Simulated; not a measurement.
## TaC (Fm-3m): heat capacity C_V against temperature, fitted and tested on a withheld row

The database entry behind the starting cell differs from later determinations by our own check (0.1 to 0.3 % short, probably kX units), so it need not match the best structure at ambient conditions.

System: TaC (Fm-3m), 1 Ta and 1 C in the cell. Cell as run: a = 3.139, b = 3.139, c = 3.139 Å, angles 60.0, 60.0, 60.0°, 2 atoms. From the study “Lattice dynamics of TaC (Fm-3m)”.

Method: DFT PBEsol, scalar-relativistic, plane waves, PAW. Settings shared by all rows: cutoff 420 eV, 16×16×16 k-mesh, 4×4×4 q-mesh, Methfessel-Paxton occupations, smearing width 0.15 eV. The phonon runs are without spin polarisation, although the cell has an odd electron count. Spin-orbit coupling is left out, which can matter for the heavy elements here. These are harmonic frequencies at zero temperature: anharmonic shifts, linewidths and thermal expansion are left out.

Harmonic thermodynamic functions per atom, from the density of states. Interpolated from a 4×4×4 q mesh.

Computed values, one withheld:

| temperature (K) | heat capacity C_V (J/mol-atom/K) |
| --- | --- |
| 0 | 0.00 |
| 50 | 3.85 |
| 100 | 9.05 |
| 200 | 14.32 |
| 300 | 18.19 |
| 400 | 20.52 |
| 500 | 21.88 |
| 600 | ? |
| 700 | 23.27 |
| 800 | 23.64 |
| 900 | 23.90 |
| 1000 | 24.09 |

Q: Fit the rows given and predict the heat capacity C_V at temperature = 600 K.

**Law.** At high temperature the harmonic heat capacity approaches 3R as C_V = 3R (1 − Θ²/20T²), a straight line in 1/T², with Θ the second-moment Debye temperature. Only rows above 0.85 × 3R are used. In symbols, C_V = c0 + c1 (10⁴/T²), with heat capacity C_V in J/mol-atom/K.

**Fit.** Least squares on 5 rows: the means are 0.0196758 for 10⁴/T² and 23.356 for the value; the sums about the means are Sxx = 5.7737e-4 and Sxy = -0.0423014. So c1 = Sxy/Sxx = -73.2662 and c0 = 23.356 − c1 × 0.0196758 = 24.7976.

| temperature (K) | 10⁴/T² | computed | fit | computed − fit |
| --- | --- | --- | --- | --- |
| 500 | 0.04 | 21.88 | 21.867 | 0.013 |
| 700 | 0.020408 | 23.27 | 23.302 | -0.032 |
| 800 | 0.015625 | 23.64 | 23.653 | -0.013 |
| 900 | 0.012346 | 23.90 | 23.893 | 0.007 |
| 1000 | 0.01 | 24.09 | 24.065 | 0.025 |

The intercept, 24.8, stands against 3R = 24.94 J/(mol K). From the slope, Θ = √(−20 × 10⁴ c1 / c0) = 769 K. The 1/T⁴ term that the line leaves out flattens the slope, so this Θ is somewhat low.

**Prediction.** At temperature = 600 K, 10⁴/T² = 0.027778, so the law predicts 22.762 J/mol-atom/K. The computed value is 22.72 J/mol-atom/K, 0.042 below the prediction (0.2 % of it). The row lies between fitted rows, so this is an interpolation. The miss is 2.1 times the rms residual of the fit, 0.020.

Cost of the run (DFPT phonons, PBEsol, TaC, 2 atoms, k-mesh 16×16×16, cutoff 420 eV, q-mesh 4×4×4): 3.6 min of wall time on 4 threads of Arm Neoverse V2, shared host.

[Hosts, paths, dates, database ids (printed as entryN), source tags and the programs' standing remarks are cut or masked in the printed files.]
